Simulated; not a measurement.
**SrMgF4 (Cmc2_1): the host for defect calculations**

Aim: the runs on the perfect crystal SrMgF4 (Cmc2_1) that a defect calculation needs first.

Program: an electronic-structure code. Level of theory: plane-wave PAW DFT, PBEsol; single point of the host's primitive cell on a dense mesh, in the first sound run; inputs show where later runs differ. Results are calculated unless marked as measured.

Report form: the programs' logs are mostly left out.

## (1) The starting structure

The structure is orthorhombic, space group Cmc2_1 (No. 36). Conventional cell: a = 3.930 Å, b = 14.482 Å, c = 5.605 Å, α = 90.00°, β = 90.00°, γ = 90.00°. Nearest to Sr lie 9 F at 2.44 to 2.90 Å. Nearest to Mg lie 6 F at 1.95 to 2.03 Å. Nearest to F lie 1 Mg at 1.96 Å and 3 Sr at 2.48 to 2.90 Å. Nearest to F lie 2 Mg at 1.95 to 2.03 Å and 2 Sr at 2.73 Å. Nearest to F lie 1 Mg at 2.02 Å and 3 Sr at 2.44 to 2.50 Å. Nearest to F lie 2 Mg at 1.97 Å and 1 Sr at 2.58 Å. Farther neighbours and most contacts between anions are not listed.

## (2) Primitive cell on a dense mesh

A dense mesh gives the host's converged energy, against which the supercell's sampling is tested.

dense/input.yaml reads:

```yaml
crystal:
  lattice:
    - [1.9647705291, -7.240989046, 0.0]
    - [1.9647705291, 7.240989046, 0.0]
    - [0.0, 0.0, 5.6054436945]
  atoms:
    - { symbol: Sr, position: [0.3402192007, 0.6597807993, 0.0392822585] }
    - { symbol: Sr, position: [0.6597807993, 0.3402192007, 0.5392822585] }
    - { symbol: Mg, position: [0.9160135765, 0.0839864235, 0.5949253088] }
    - { symbol: Mg, position: [0.0839864235, 0.9160135765, 0.0949253088] }
    - { symbol: F, position: [0.838616425, 0.161383575, 0.308168208] }
    - { symbol: F, position: [0.161383575, 0.838616425, 0.808168208] }
    - { symbol: F, position: [0.0352468998, 0.9647531002, 0.4336431192] }
    - { symbol: F, position: [0.9647531002, 0.0352468998, 0.9336431192] }
    - { symbol: F, position: [0.797865472, 0.202134528, 0.7872277822] }
    - { symbol: F, position: [0.202134528, 0.797865472, 0.2872277822] }
    - { symbol: F, position: [0.4141717477, 0.5858282523, 0.6197343232] }
    - { symbol: F, position: [0.5858282523, 0.4141717477, 0.1197343232] }
basis:
  ecutwfc: 420
  xc_grid: 2
hamiltonian:
  xc: pbesol
kpoints:
  mp_grid: { grid: [7, 7, 5] }
scf:
  occupations: { method: fermi_dirac, width: 0.01 }
  max_iter: 80
```

Command:

```bash
$ dft run input.yaml --threads 4 --pin off --max-ram 7536MiB --backend cpu --events-out ev --progress --plain --runs-dir out
```

Wall time 7.9 s (4 threads of Intel Xeon Platinum 8375C at 2.90GHz (Ice Lake), shared host); peak memory 0.75 GiB; 24 s of CPU time.

## (3) Self-consistent run

This step: plane-wave PAW DFT, PBEsol; single point of the defect-free supercell, a test of its k-points.

System of this step: SrMgF4 (Cmc2_1). The cell holds 48 atoms: 8 Sr, 8 Mg and 32 F. Its edges and angles: a = 7.859 Å, b = 11.211 Å, c = 7.503 Å, α = 90.0°, β = 105.2°, γ = 90.0°.

pristine.sampling/input.yaml reads:

```yaml
crystal:
  lattice:
    - [7.8590821163, 0.0, 0.0]
    - [0.0, 0.0, -11.2108873891]
    - [-1.9647705291, 7.240989046, 0.0]
  atoms:
    - { symbol: Sr, position: [0.3298903996, 0.4803588708, 0.3195615986] }
    - { symbol: Sr, position: [0.1701096004, 0.2303588708, 0.6804384014] }
    - { symbol: Mg, position: [0.0419932118, 0.2025373456, 0.1679728471] }
    - { symbol: Mg, position: [0.4580067882, 0.4525373456, 0.8320271529] }
    - { symbol: F, position: [0.0806917875, 0.345915896, 0.32276715] }
    - { symbol: F, position: [0.4193082125, 0.095915896, 0.67723285] }
    - { symbol: F, position: [0.4823765501, 0.2831784404, 0.9295062003] }
    - { symbol: F, position: [0.0176234499, 0.0331784404, 0.0704937997] }
[... 36 atom lines left out ...]
    - { symbol: F, position: [0.601067264, 0.6063861089, 0.4042690559] }
    - { symbol: F, position: [0.898932736, 0.8563861089, 0.5957309441] }
    - { symbol: F, position: [0.7929141262, 0.6901328384, 0.1716565046] }
    - { symbol: F, position: [0.7070858738, 0.9401328384, 0.8283434954] }
basis:
  ecutwfc: 420
  xc_grid: 2
hamiltonian:
  xc: pbesol
kpoints:
  mp_grid: { grid: [1, 1, 1] }
scf:
  occupations: { method: fermi_dirac, width: 0.01 }
  max_iter: 80
```

It took 1.9 s on 4 threads; peak memory 0.8 GiB; 6.4 s of CPU time.

This step gave:

```
energy over dense mesh : 0.002885 eV/atom
```

## (4) Defect free supercell relaxed from its symmetric sites

This cell, the one that will hold the defects, is built from the relaxed host. Its coarser k-points can move the atoms a little, so it is relaxed from the symmetric sites, as the reference for the test of stability.

This step: plane-wave PAW DFT, PBEsol; relaxation of the defect-free supercell from its symmetric sites.

pristine.symmetric/input.yaml, as its differences from pristine.sampling/input.yaml of step 3:

```diff
@@ -64 +64,12 @@
   max_iter: 80
+output:
+  forces: true
+relax:
+  f_tol: 0.01
+  max_steps: 60
+  escape_saddle: false
+checkpoint:
+  write: "../pristine.symmetric.run"
+  compress: false
+  write_wavefunctions: false
+  write_every: 100000
```

It took 4.9 s on 4 threads; peak memory 0.84 GiB; 17 s of CPU time.

No atom moved by 0.005 Å in the relaxation.

## (5) Defect free supercell relaxed from displaced atoms

This step: plane-wave PAW DFT, PBEsol; relaxation of the defect-free supercell from random displacements, a test of the host's stability.

pristine.rattled/input.yaml, as its differences from pristine.symmetric/input.yaml of step 4:

```diff
@@ -68,6 +68,6 @@
   f_tol: 0.01
-  max_steps: 60
-  escape_saddle: false
+  max_steps: 120
+  random_displacement: { amplitude: 0.08, seed: 57 }
 checkpoint:
-  write: "../pristine.symmetric.run"
+  write: "../pristine.rattled.run"
   compress: false
```

Run time: 11 s. Hardware: 4 threads; peak memory 0.83 GiB; 40 s of CPU time.

Relaxation path:

| step | energy less that of the first step (eV) | largest force component (eV/Å) |
| --- | --- | --- |
| 1 | 0.0000 | 1.5077 |
| 2 | -0.6603 | 1.2029 |
| 3 | -1.1776 | 0.0295 |
| 4 | -1.1776 | 0.0294 |
| 5 | -1.1801 | 0.0169 |
| 6 | -1.1803 | 0.0067 |

The atoms that moved most (Å, from the sites as typed, ahead of the random displacement, the mean shift of all atoms taken out):

| atom | dx | dy | dz | length |
| --- | --- | --- | --- | --- |
| F47 | 0.000 | -0.025 | 0.004 | 0.025 |
| F48 | 0.000 | 0.017 | 0.014 | 0.022 |
| F19 | -0.017 | -0.006 | 0.007 | 0.019 |
| F11 | 0.000 | -0.019 | 0.003 | 0.019 |
| F12 | 0.000 | 0.011 | 0.014 | 0.017 |
| F43 | 0.017 | 0.002 | -0.001 | 0.017 |
| Sr38 | 0.001 | 0.014 | 0.008 | 0.016 |
| F24 | 0.000 | -0.007 | -0.014 | 0.016 |

The relaxation ends 25 meV an atom lower than the displaced start, with a largest force component of 0.0067 eV/Å.

## (6) What came out

```yaml
supercell_relaxed_in_its_symmetry_less_the_displaced_and_relaxed_one: 0.000 eV
energy_an_atom_at_the_zone_centre_alone_less_that_on_the_dense_mesh: 0.003 eV
```

**Reading.** Step 5: The energy fell by 1.180 eV from the randomly displaced start; against the sites as typed, F47 ends farthest off, by 0.02 Å, once the mean shift is taken out. The displaced cell ends within 0.01 eV of the symmetric one relaxed in its symmetry, so no lower structure shows in this supercell. All at zero temperature.

[Logs are printed without paths, hosts, clocks, repeated set-up lines and the standing remarks that a program may print on its own settings, such as how far it seeks lower states.]

[Hosts, paths, dates, database ids (printed as entryN), source tags and the programs' standing remarks are cut or masked in the printed files.]

[Runs of the host that timed out are not shown.]

[For some hosts the program warned that the k-mesh of the response run may be too coarse for force constants and the static dielectric constant; such warnings are not always shown.]
